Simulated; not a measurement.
# Charge state +2 of Cu_i (void) in BP (F-43m)

How does the lattice of BP (F-43m) respond to Cu_i (void) at charge +2, and which states lie at the filling edge? The model is a cell of 54 host atoms with 1 Cu put in.

Method: plane-wave PAW DFT, r2SCAN; relaxation and single points of a defect supercell at fixed charge in a uniform background.

## (1) Starting point

The cell holds 55 atoms: 27 B, 27 P and 1 Cu. Cell: a = 9.623 Å, b = 9.623 Å, c = 9.623 Å, α = 60.0°, β = 60.0°, γ = 60.0°. It derives from BP (space group F-43m). Nearest the centre at fractional (0.750, 0.083, 0.750): Cu55 at 0.00 Å, B41 at 1.96 Å, B5 at 1.96 Å, B37 at 1.96 Å, B47 at 1.96 Å, P52 at 2.27 Å, P36 at 2.27 Å, P54 at 2.27 Å. The cell carries charge +2.

As a file:

```xyz
55
Lattice="0.0000 6.8046 6.8046 6.8046 0.0000 6.8046 6.8046 6.8046 0.0000" Properties=species:S:1:pos:R:3 pbc="T T T"
B     0.0000    0.0000    0.0000
P     3.4023    3.4023    3.4023
B     2.2682    2.2682    0.0000
P     5.6705    5.6705    3.4023
B     4.5364    4.5364    0.0000
P     7.9386    7.9386    3.4023
B     2.2682    0.0000    2.2682
P     5.6705    3.4023    5.6705
B     4.5364    2.2682    2.2682
P     7.9386    5.6705    5.6705
B     6.8046    4.5364    2.2682
P    10.2068    7.9386    5.6705
B     4.5364    0.0000    4.5364
P     7.9386    3.4023    7.9386
B     6.8046    2.2682    4.5364
P    10.2068    5.6705    7.9386
B     9.0727    4.5364    4.5364
P    12.4750    7.9386    7.9386
B     0.0000    2.2682    2.2682
P     3.4023    5.6705    5.6705
B     2.2682    4.5364    2.2682
P     5.6705    7.9386    5.6705
B     4.5364    6.8046    2.2682
P     7.9386   10.2068    5.6705
B     2.2682    2.2682    4.5364
P     5.6705    5.6705    7.9386
B     4.5364    4.5364    4.5364
P     7.9386    7.9386    7.9386
B     6.8046    6.8046    4.5364
P    10.2068   10.2068    7.9386
B     4.5364    2.2682    6.8046
P     7.9386    5.6705   10.2068
B     6.8046    4.5364    6.8046
P    10.2068    7.9386   10.2068
B     9.0727    6.8046    6.8046
P    12.4750   10.2068   10.2068
B     0.0000    4.5364    4.5364
P     3.4023    7.9386    7.9386
B     2.2682    6.8046    4.5364
P     5.6705   10.2068    7.9386
B     4.5364    9.0727    4.5364
P     7.9386   12.4750    7.9386
B     2.2682    4.5364    6.8046
P     5.6705    7.9386   10.2068
B     4.5364    6.8046    6.8046
P     7.9386   10.2068   10.2068
B     6.8046    9.0727    6.8046
P    10.2068   12.4750   10.2068
B     4.5364    4.5364    9.0727
P     7.9386    7.9386   12.4750
B     6.8046    6.8046    9.0727
P    10.2068   10.2068   12.4750
B     9.0727    9.0727    9.0727
P    12.4750   12.4750   12.4750
Cu    5.6705   10.2068    5.6705
```

Screening for the image-charge correction: ε∞ = 9.31, ε0 = 9.42, computed on the host (DFPT, PBEsol, on the r2SCAN cell), and a cell off the functional's own equilibrium shifts the ionic part.

The cell's shortest repeat is 9.6 Å.

The run is spin-polarised, with the moment locked to 1 μB.

## (2) Relaxation, r2SCAN

Each atom starts 0.05 Å or so off its site in a random direction: a symmetric start keeps its symmetry, and would miss off-centre moves and Jahn–Teller distortions. Forces are taken on a 2×2×2 shifted mesh. The cell holds 2 electrons fewer than the neutral one, with a uniform background that keeps it neutral on the whole. The electron count is odd, so at least one spin is unpaired; this run locks the moment at 1 μB.

qp2_M1.relax/input.yaml reads:

```yaml
crystal:
  lattice:
    - [0.0, 2.26818541, 2.26818541]
    - [2.26818541, 0.0, 2.26818541]
    - [2.26818541, 2.26818541, 0.0]
  atoms:
    - { symbol: B, position: [0.0, 0.0, 0.0] }
    - { symbol: P, position: [0.75, 0.75, 0.75] }
  supercell: [3, 3, 3]
  defects: [{ interstitial: { symbol: Cu, position: [0.75, 0.083333, 0.75] } }]
total_charge: 2
basis:
  ecutwfc: 500
  xc_grid: 2
hamiltonian:
  xc: r2scan
  pseudopotentials: { kind: paw, paw: { folder: soft_1 } }
kpoints:
  mp_grid: { grid: [2, 2, 2], shift: [0.5, 0.5, 0.5] }
magnetization:
  spin_polarized: true
  initial_magnetization: 1
  spin_locking: { lock_magnetization: hard }
scf:
  occupations: { method: fixed }
  max_iter: 100
output:
  forces: true
  charged_corrections: { epsilon: 9.31, static_epsilon: 9.42 }
relax:
  f_tol: 0.02
  max_steps: 80
  random_displacement: { amplitude: 0.05, seed: 4866 }
checkpoint:
  write: "../qp2_M1.relax.run"
  compress: false
  write_wavefunctions: true
  write_every: 100000
```

Launch:

```
dft run input.yaml --threads 4 --pin off --max-ram 7536MiB --backend cpu --events-out ev --progress --plain --runs-dir out
```

Numbers of over 12 decimals in the logs are rounded to 6 here.

What it wrote:

```text
[... repeated set-up lines and file paths are left out, and long positions are rounded to six places ...]
Warning: This run holds its total moment fixed (magnetization.spin_locking.lock_magnetization: hard) and mixes its density by anderson or broyden (scf.mixing.algorithm, typed or taken by auto). [...]
Engine: dft, aarch64-unknown-linux-gnu
Pseudopotentials: kind: paw
Pseudopotential: B, paw, valence charge 3, recommended cutoff 500 eV (meta_gga), soft_1/B.paw
Pseudopotential: P, paw, valence charge 5, recommended cutoff 500 eV (meta_gga), soft_1/P.paw
Pseudopotential: Cu, paw, valence charge 19, recommended cutoff 500 eV (meta_gga), soft_1/Cu.paw
Functional definition: r2SCAN
  parameter k0 = 0.174
  parameter k1 = 0.065
  parameter a1 = 4.9479
  exchange = r2scan_x(k0 = k0, k1 = k1, a1 = a1)
  correlation = r2scan_c
Crystal: 55 atoms, lattice volume = 630.129 Å³
Basis set: ecut = 500 eV, 16049 PW (Γ), exchange–correlation on 144×144×144 points (8 copies of the dense FFT grid, shifted against one another)
Bands: 172, of which v1, the nominal top of the filled ones, is band 117 counted from 1 (116 counted from 0)
Symmetry: 1 space group operations
k-points: 4 of 8 (time reversal used)
Non-local potential: B, projectors of the file, l = 0: 2, l = 1: 2, l = 2: 1
Non-local potential: P, projectors of the file, l = 0: 2, l = 1: 2, l = 2: 1
Non-local potential: Cu, projectors of the file, l = 0: 3, l = 1: 2, l = 2: 3, l = 3: 1
PAW form: soft (Blöchl's): semilocal exchange-correlation on the pseudo side does not see the compensation charge
PAW frozen core: B, regenerated for the run's functional (the file was generated under x = pbe(κ = 0.804, μ = 0.219515), c = pbe(β = 0.066725))
PAW frozen core: P, regenerated for the run's functional (the file was generated under x = pbe(κ = 0.804, μ = 0.219515), c = pbe(β = 0.066725))
PAW frozen core: Cu, regenerated for the run's functional (the file was generated under x = pbe(κ = 0.804, μ = 0.219515), c = pbe(β = 0.066725))
PAW one-centre angular grid: B, 302 points (default); XC on 223 of its mesh's 2233 points in the sphere
PAW one-centre angular grid: P, 302 points (default); XC on 160 Gauss nodes
PAW one-centre angular grid: Cu, 590 points (default); XC on 160 Gauss nodes
Initial density: superposition of atomic densities (chi_scale 0.1, normalization cell)
Starting moments: Σ|m| = 1 μB on 55 of 55 sites
Initial wavefunctions: pseudopotential atomic-orbital guess
Functional: x = r2scan, c = r2scan; τ floored in thin density (d = 2e-4 eV/Å³)
SCF iter   1: F=—  HF=-31405.282461 eV  |F-HF|=—  |Δ(HF+E_count)|=         —  Δρ=4.33e-2 (↑4.33e-2 ↓4.24e-2)  dr2=5.03e1  dr2_τ=1.42e0  dr2_m=4.46e-3  M=1.000 μB ∫|m|=1.001 μB  β_m=1.20  ethr=3.10e-3  ⟨swp⟩=6.0  Hψ=4834  notcnv=0  defer=416
preconditioner: auto → Resta (q_TF=auto, 2.311 Å⁻¹)  ε∞=4.6  [insulator: Δε(μ)=0.058 eV  Ē_g=11.677 eV  n_scr=136 (ndim 8)  ℏωp=22.2 eV  f_vac=0.000  ε∞_Penn≈4.6]
spin=Collinear: Resta preconditioning applied to the charge; magnetization (m = ρ↑ − ρ↓) channel mixes plain (no charge-response kernel on spin).
SCF iter   2: F=—  HF=-31398.391606 eV  |F-HF|=—  |Δ(HF+E_count)|=    6.89e0  Δρ=2.98e-2 (↑2.98e-2 ↓2.96e-2)  dr2=2.29e1  dr2_τ=4.75e-2  dr2_m=2.40e-4  M=1.000 μB ∫|m|=1.074 μB  β_m=1.20  ethr=3.10e-3  ⟨swp⟩=2.0  Hψ=2247  notcnv=0  defer=412  κ⁻¹=1.0e0(r=1)
SCF iter   3: F=—  HF=-31395.034864 eV  |F-HF|=—  |Δ(HF+E_count)|=    3.36e0  Δρ=1.10e-2 (↑1.07e-2 ↓1.10e-2)  dr2=2.77e0  dr2_τ=1.08e-2  dr2_m=1.63e-3  M=1.000 μB ∫|m|=1.116 μB  β_m=1.20  ethr=3.10e-3  ⟨swp⟩=2.4  Hψ=1945  notcnv=0  defer=423  κ⁻¹=7.9e-2(r=2)
SCF iter   4: F=—  HF=-31394.920873 eV  |F-HF|=—  |Δ(HF+E_count)|=   1.14e-1  Δρ=5.61e-3 (↑5.51e-3 ↓5.61e-3)  dr2=7.86e-1  dr2_τ=2.33e-3  dr2_m=6.50e-4  M=1.000 μB ∫|m|=1.084 μB  β_m=1.20  ethr=1.19e-3  ⟨swp⟩=3.0  Hψ=1805  notcnv=0  defer=427  κ⁻¹=1.8e-2(r=3)
SCF iter   5: F=—  HF=-31394.884047 eV  |F-HF|=—  |Δ(HF+E_count)|=   3.68e-2  Δρ=2.64e-3 (↑2.40e-3 ↓2.64e-3)  dr2=1.70e-1  dr2_τ=4.95e-4  dr2_m=6.87e-4  M=1.000 μB ∫|m|=1.068 μB  β_m=1.20  ethr=3.38e-4  ⟨swp⟩=2.5  Hψ=1826  notcnv=0  defer=428  κ⁻¹=1.0e-2(r=4)
SCF iter   6: F=—  HF=-31394.889074 eV  |F-HF|=—  |Δ(HF+E_count)|=   5.03e-3  Δρ=8.71e-4 (↑8.40e-4 ↓8.71e-4)  dr2=1.04e-2  dr2_τ=3.21e-4  dr2_m=7.08e-5  M=1.000 μB ∫|m|=1.067 μB  β_m=1.20  ethr=7.30e-5  ⟨swp⟩=2.6  Hψ=1904  notcnv=0  defer=428  κ⁻¹=8.6e-5(r=5)
SCF iter   7: F=—  HF=-31394.893001 eV  |F-HF|=—  |Δ(HF+E_count)|=   3.93e-3  Δρ=4.63e-4 (↑4.63e-4 ↓4.01e-4)  dr2=2.57e-3  dr2_τ=5.16e-5  dr2_m=4.76e-5  M=1.000 μB ∫|m|=1.077 μB  β_m=1.20  ethr=4.45e-6  ⟨swp⟩=2.9  Hψ=1885  notcnv=0  defer=428  κ⁻¹=4.8e-5(r=6)
SCF iter   8: F=—  HF=-31394.893890 eV  |F-HF|=—  |Δ(HF+E_count)|=   8.89e-4  Δρ=1.26e-4 (↑1.25e-4 ↓1.26e-4)  dr2=2.79e-4  dr2_τ=2.11e-6  dr2_m=8.50e-6  M=1.000 μB ∫|m|=1.077 μB  β_m=1.20  ethr=1.10e-6  ⟨swp⟩=2.1  Hψ=1587  notcnv=0  defer=428  κ⁻¹=1.2e-5(r=7)
SCF iter   9: F=—  HF=-31394.894023 eV  |F-HF|=—  |Δ(HF+E_count)|=   1.33e-4  Δρ=9.69e-5 (↑7.53e-5 ↓9.69e-5)  dr2=1.29e-4  dr2_τ=4.35e-7  dr2_m=1.56e-6  M=1.000 μB ∫|m|=1.073 μB  β_m=1.20  ethr=1.20e-7  ⟨swp⟩=2.1  Hψ=1755  notcnv=0  defer=428  κ⁻¹=2.7e-6(r=8)
SCF iter  10: F=—  HF=-31394.894062 eV  |F-HF|=—  |Δ(HF+E_count)|=   3.93e-5  Δρ=5.03e-5 (↑4.62e-5 ↓5.03e-5)  dr2=3.46e-5  dr2_τ=2.96e-7  dr2_m=2.50e-7  M=1.000 μB ∫|m|=1.071 μB  β_m=1.20  ethr=5.55e-8  ⟨swp⟩=2.0  Hψ=1768  notcnv=0  defer=428  κ⁻¹=1.1e-7(r=8)
SCF iter  11: F=—  HF=-31394.894060 eV  |F-HF|=—  |Δ(HF+E_count)|=   2.11e-6  Δρ=2.86e-5 (↑2.51e-5 ↓2.86e-5)  dr2=1.12e-5  dr2_τ=1.05e-7  dr2_m=2.70e-8  M=1.000 μB ∫|m|=1.072 μB  β_m=1.20  ethr=4.29e-9  ⟨swp⟩=4.0  Hψ=3649  notcnv=0  κ⁻¹=3.1e-7(r=8)
SCF iter  12: F=-31394.894057 eV  HF=-31394.894058 eV  |F-HF|=5.40e-7  |Δ(HF+E_count)|=   2.61e-6  Δρ=6.52e-6 (↑6.25e-6 ↓6.52e-6)  dr2=7.11e-7  dr2_τ=1.50e-8  dr2_m=1.37e-8  M=1.000 μB ∫|m|=1.072 μB  ethr=4.29e-9  ⟨swp⟩=4.0  Hψ=3332  notcnv=0
SCF 1 converged in 12 iterations: F = -31394.894057 eV  dr2 = 7.11e-7
  greatest PAW one-centre occupation: 1.001 electrons in one spin orbital (limit 2), on the Cu atom at site 54 (counted from 0), in its partial waves of l = 0
relax step   1: F+E_penalty+E_count = -31394.89405701 eV  Δ(F+E_penalty+E_count) = +0.000e0 eV  max|allowed force component| = 4.802e0 eV/Å  Δτ_max = 0.0000 Å  (12 SCF iters, dr2 threshold 1.00e-5 eV, accepted)
[... the SCF cycles and remarks between the steps are left out from here to the last step ...]
[...]
SCF iter   4: F=—  HF=-31397.466146 eV  |F-HF|=—  |Δ(HF+E_count)|=   2.22e-4  Δρ=1.50e-5 (↑1.35e-5 ↓1.50e-5)  dr2=4.38e-6  dr2_τ=1.22e-8  dr2_m=7.41e-8  M=1.000 μB ∫|m|=1.080 μB  β_m=1.20  ethr=3.73e-8  ⟨swp⟩=2.2  Hψ=1678  notcnv=0  defer=419  κ⁻¹=4.3e-3(r=3)
SCF iter   5: F=—  HF=-31397.466147 eV  |F-HF|=—  |Δ(HF+E_count)|=   2.43e-7  Δρ=9.11e-6 (↑8.71e-6 ↓9.11e-6)  dr2=1.69e-6  dr2_τ=3.18e-9  dr2_m=8.78e-9  M=1.000 μB ∫|m|=1.080 μB  β_m=1.20  ethr=1.88e-9  ⟨swp⟩=2.0  Hψ=1408  notcnv=0  defer=419  κ⁻¹=1.4e-3(r=4)
SCF iter   6: F=—  HF=-31397.466147 eV  |F-HF|=—  |Δ(HF+E_count)|=   2.48e-7  Δρ=3.92e-6 (↑3.61e-6 ↓3.92e-6)  dr2=2.41e-7  dr2_τ=8.61e-10  dr2_m=2.18e-9  M=1.000 μB ∫|m|=1.080 μB  β_m=1.20  ethr=7.23e-10  ⟨swp⟩=2.0  Hψ=1549  notcnv=0  defer=419  κ⁻¹=2.3e-4(r=5)
SCF iter   7: F=—  HF=-31397.466147 eV  |F-HF|=—  |Δ(HF+E_count)|=   8.58e-8  Δρ=1.92e-6 (↑1.92e-6 ↓1.81e-6)  dr2=7.17e-8  dr2_τ=2.13e-10  dr2_m=8.73e-10  M=1.000 μB ∫|m|=1.080 μB  β_m=1.20  ethr=4.29e-11  ⟨swp⟩=4.0  Hψ=3692  notcnv=0  κ⁻¹=4.2e-5(r=6)
SCF iter   8: F=—  HF=-31397.466147 eV  |F-HF|=—  |Δ(HF+E_count)|=   2.52e-8  Δρ=7.29e-7 (↑7.02e-7 ↓7.29e-7)  dr2=1.05e-8  dr2_τ=5.30e-11  dr2_m=2.67e-10  M=1.000 μB ∫|m|=1.080 μB  β_m=1.20  ethr=3.08e-11  ⟨swp⟩=3.6  Hψ=3157  notcnv=0  κ⁻¹=1.2e-5(r=7)
SCF iter   9: F=-31397.466147 eV  HF=-31397.466147 eV  |F-HF|=3.97e-10  |Δ(HF+E_count)|=   4.34e-9  Δρ=3.14e-7 (↑3.14e-7 ↓2.88e-7)  dr2=1.97e-9  dr2_τ=7.83e-12  dr2_m=4.01e-11  M=1.000 μB ∫|m|=1.080 μB  ethr=4.49e-12  ⟨swp⟩=3.0  Hψ=2699  notcnv=0
SCF 8 converged in 9 iterations: F = -31397.466147 eV  dr2 = 1.97e-9
relax step   8: F+E_penalty+E_count = -31397.46614708 eV  Δ(F+E_penalty+E_count) = -2.650e-4 eV  max|allowed force component| = 9.783e-3 eV/Å  Δτ_max = 0.0064 Å  (9 SCF iters, accepted)
NSCF: frozen V_eff on 4 k-points
the band table was solved once a step of the walk had ended and its energy, with any forces and stress, was formed, with the checks that follow a solve (8025 applications of the Hamiltonian). They found nothing against the state; [...]
iter 1 solved again at ethr=1.00e-12 eV; its pass at ethr=3.10e-3 eV (dr2=1.95e-9 eV) is discarded
SCF iter   1: F=—  HF=-31397.466147 eV  |F-HF|=—  |Δ(HF+E_count)|=         —  Δρ=3.13e-7 (↑3.13e-7 ↓2.88e-7)  dr2=1.98e-9  dr2_τ=7.92e-12  dr2_m=3.90e-11  M=1.000 μB ∫|m|=1.080 μB  β_m=1.20  ethr=1.00e-12  ⟨swp⟩=2.8  Hψ=4797  notcnv=0
SCF iter   2: F=-31397.466147 eV  HF=-31397.466147 eV  |F-HF|=2.98e-10  |Δ(HF+E_count)|=  4.37e-10  Δρ=2.14e-7 (↑2.14e-7 ↓1.96e-7)  dr2=9.82e-10  dr2_τ=3.53e-12  dr2_m=5.93e-12  M=1.000 μB ∫|m|=1.080 μB  ethr=1.00e-12  ⟨swp⟩=2.0  Hψ=2285  notcnv=0
SCF 9 converged in 2 iterations: F = -31397.466147 eV  dr2 = 9.82e-10
NSCF: frozen V_eff on 4 k-points
the band table was solved once a step of the walk had ended and its energy, with any forces and stress, was formed, with the checks that follow a solve (4980 applications of the Hamiltonian). They found nothing against the state; [...]
SCF converged after 2 iterations
Stability not checked: this state was not tested for a lower state beside it, because the mixer in use, unlike msr1, does not test its closes by its own steps (another_mixer; see scf.mixing.algorithm and scf.lower_state_search)
Magnetization: 1.0000 μB (117.0000 up, 116.0000 down)
Absolute magnetization: 1.0816 μB (∫|ρ↑−ρ↓|, with the PAW one-centre terms)
Spin contamination: 0.0005 ħ² per cell (⟨S²⟩ above its minimum at these occupations)
Per-site moments (μB) at R_I (Å): [(0.012768, 0.797831), (0.00842114, 0.807001), (0.012622, 0.800629), [... 52 left out ...]
Free energy (F): -31397.466147 eV
Harris-Foulkes:  -31397.466147 eV  (|F-HF|=2.98e-10)
Internal energy: -31397.466147 eV  (E = F + TS)
E sigma→0 (E₀):  -31397.466147 eV
Fermi energy:    9.431148 (↑ 9.404791, ↓ 9.431148) eV
--- Per-component energies (eV) ---
  E_band       = 20.637587
  E_kinetic    = 3497.988117
  E_local      = -9575.795193  (includes V_loc(G=0)·N_el)
  E_nonlocal   = 1945.522397
  E_hartree    = 4044.174189
  E_xc         = -2787.326785
  E_vxc        = -3012.172170  (∫ρ·V_xc dr)
  E_paw        = -19262.850436  (= ΣΔE_a)
  E_vpaw       = -1061.581056  (= ΣTr[D̂ρ^β])
  E_aug_tail   = 0.000437  (compensation charges beyond the density's cutoff)
  E_vtau       = 138.327244  (kinetic-family band-sum trace: ∫τ·v_τ [+ j·A + Jᵃ·Aᵃ] dr)
  E_ewald      = -9255.927086
  E_core_change = -3.251787  (= ΣΔE_core)
  E_smearing   = -0.000000  (= −TS)
  E_closure    = -0.000000  (closes the sum)
  E_deformation_potential = 33.328125  (in the stress; not in F)
  Σ components = -31397.466147   (vs F -31397.466147, Δ=0.00e0)
--- Forces (eV/Å), atoms counted from 1 ---
  atom   1  B      0.00024577     0.00134794     0.00021910
  atom   2  P     -0.00095754    -0.00092805     0.00089350
  [... 2 atoms left out ...]
  atom   5  B      0.00490857     0.00153028    -0.00146720
  [... 16 atoms left out ...]
  atom  22  P     -0.00037155    -0.00259725     0.00035448
  [... 1 atom left out ...]
  atom  24  P     -0.00290619     0.00032911     0.00090467
  [... 11 atoms left out ...]
  atom  36  P      0.00151402     0.00241741    -0.00413251
  atom  37  B      0.00003381     0.00250978     0.00424801
  [... 3 atoms left out ...]
  atom  41  B     -0.00298172    -0.00280119    -0.00131169
  [... 5 atoms left out ...]
  atom  47  B      0.00177388     0.00493811     0.00212264
  [... 4 atoms left out ...]
  atom  52  P     -0.00211354     0.00163109     0.00043848
  [... 1 atom left out ...]
  atom  54  P      0.00162839    -0.00396750     0.00092613
  atom  55  Cu    -0.00633181    -0.00981410    -0.00886503
  max |Σ_I F_I| component: 3.25e-3 eV/Å
--- Charged-cell corrections in eV (Makov–Payne, q = +2.000 e, ε = 9.420) ---
  F (periodic)     = -31397.466147  (uncorrected; the corrections below are reported, never added to it)
  E_corr1          = +1.029977  (monopole, q²α_M/2εL)
  F Makov-Payne    = -31396.436170  (F + E_corr1; no measured alignment; for a localised charge, not one spread in a band: unchecked)
  no potential alignment in this run, which stands beside a crystal: run the host's input off dft write-host-input, and read the two finished runs by dft place-levels (neither reads a slab, a wire or a sheet, whose cell leaves a vacuum)
--- Band table (eV; the first three rows and the last of 8) ---
  k-point 0 ↑: bands = ["-108.3054", "-64.1652", "-64.1553", "-64.1532", [... 164 left out ...] "15.9401", "16.0504", "16.0587", "17.0585"]
  k-point 1 ↑: bands = ["-108.3054", "-64.1652", "-64.1553", "-64.1532", [... 164 left out ...] "15.9967", "16.0202", "16.0994", "16.1633"]
  [... further k-points left out ...]
--- Relaxed structure (8 steps of the walk, 6 accepted, 0 SCFs on fresh bases) ---
  F+E_penalty+E_count = -31397.46614708 eV   max|allowed force component| = 9.783e-3 eV/Å
  atoms:
    - { symbol: B, position: [0.000967, 0.001537, 0.000881] }
    - { symbol: P, position: [0.250699, 0.250836, 0.250156] }
    [... 2 atoms left out ...]
    - { symbol: B, position: [0.011474, -0.003267, 0.662382] }
    [... 16 atoms left out ...]
    - { symbol: P, position: [0.577349, 0.257600, 0.577151] }
    [... 1 atom left out ...]
    - { symbol: P, position: [0.577168, 0.257008, 0.922990] }
    [... 11 atoms left out ...]
    - { symbol: P, position: [0.577300, 0.911298, 0.923516] }
    - { symbol: B, position: [0.662428, -0.002750, 0.010511] }
    [... 3 atoms left out ...]
    - { symbol: B, position: [0.663054, -0.002311, 0.663425] }
    [... 5 atoms left out ...]
    - { symbol: B, position: [0.662545, 0.344537, 0.663033] }
    [... 4 atoms left out ...]
    - { symbol: P, position: [0.924360, 0.911070, 0.576872] }
    [... 1 atom left out ...]
    - { symbol: P, position: [0.923774, 0.910934, 0.922687] }
    - { symbol: Cu, position: [0.751681, 0.083732, 0.749877] }
```

Run time: 8.8 min. Hardware: 4 threads of Arm Neoverse V1, shared host; peak memory 3.8 GiB.

The steps of the relaxation:

```tsv
step	energy less that of the first step (eV)	largest force component (eV/Å)
1	0.0000	4.8017
2	-1.9993	2.2362
3	-2.5665	0.1013
4	-2.5575	0.1937
5	-2.5716	0.0485
6	-2.5718	0.0341
7	-2.5705	0.0464
8	-2.5721	0.0098
```

Relaxation steps 4, 7 were tried and not accepted.

The atoms that moved most (Å, from the sites as typed, ahead of the random displacement, the mean shift of all atoms taken out):

```tsv
atom	dx	dy	dz	length
B5	-0.056	0.048	0.049	0.088
P54	-0.002	0.088	0.002	0.088
P40	-0.003	0.003	0.088	0.088
P52	-0.086	0.007	0.007	0.087
P24	0.086	0.000	-0.001	0.086
P36	0.006	0.004	-0.085	0.085
P22	0.005	-0.084	0.004	0.084
B37	0.048	0.041	-0.054	0.084
```

The largest force component ends at 0.0098 eV/Å, within the tolerance of 0.02 eV/Å. The energy fell by 2.57 eV, counted from the randomly displaced start.

Neighbours of Cu55 at the end:

```tsv
atom	distance (Å)
B5	2.041
B37	2.048
B47	2.049
B41	2.052
P54	2.347
P40	2.349
P52	2.352
P24	2.357
P36	2.360
P22	2.362
```

(Part 1 of 2 ends here.)

[Logs are printed without paths, hosts, clocks, repeated set-up lines and the standing remarks that a program may print on its own settings, such as how far it seeks lower states.]

[Hosts, paths, dates, database ids (printed as entryN), source tags and the programs' standing remarks are cut or masked in the printed files.]

[A defect's name tells the site on which it was built; relaxed atoms can leave that site.]

[For some hosts the program warned that the k-mesh of the response run may be too coarse for force constants and the static dielectric constant; such warnings are not shown here.]
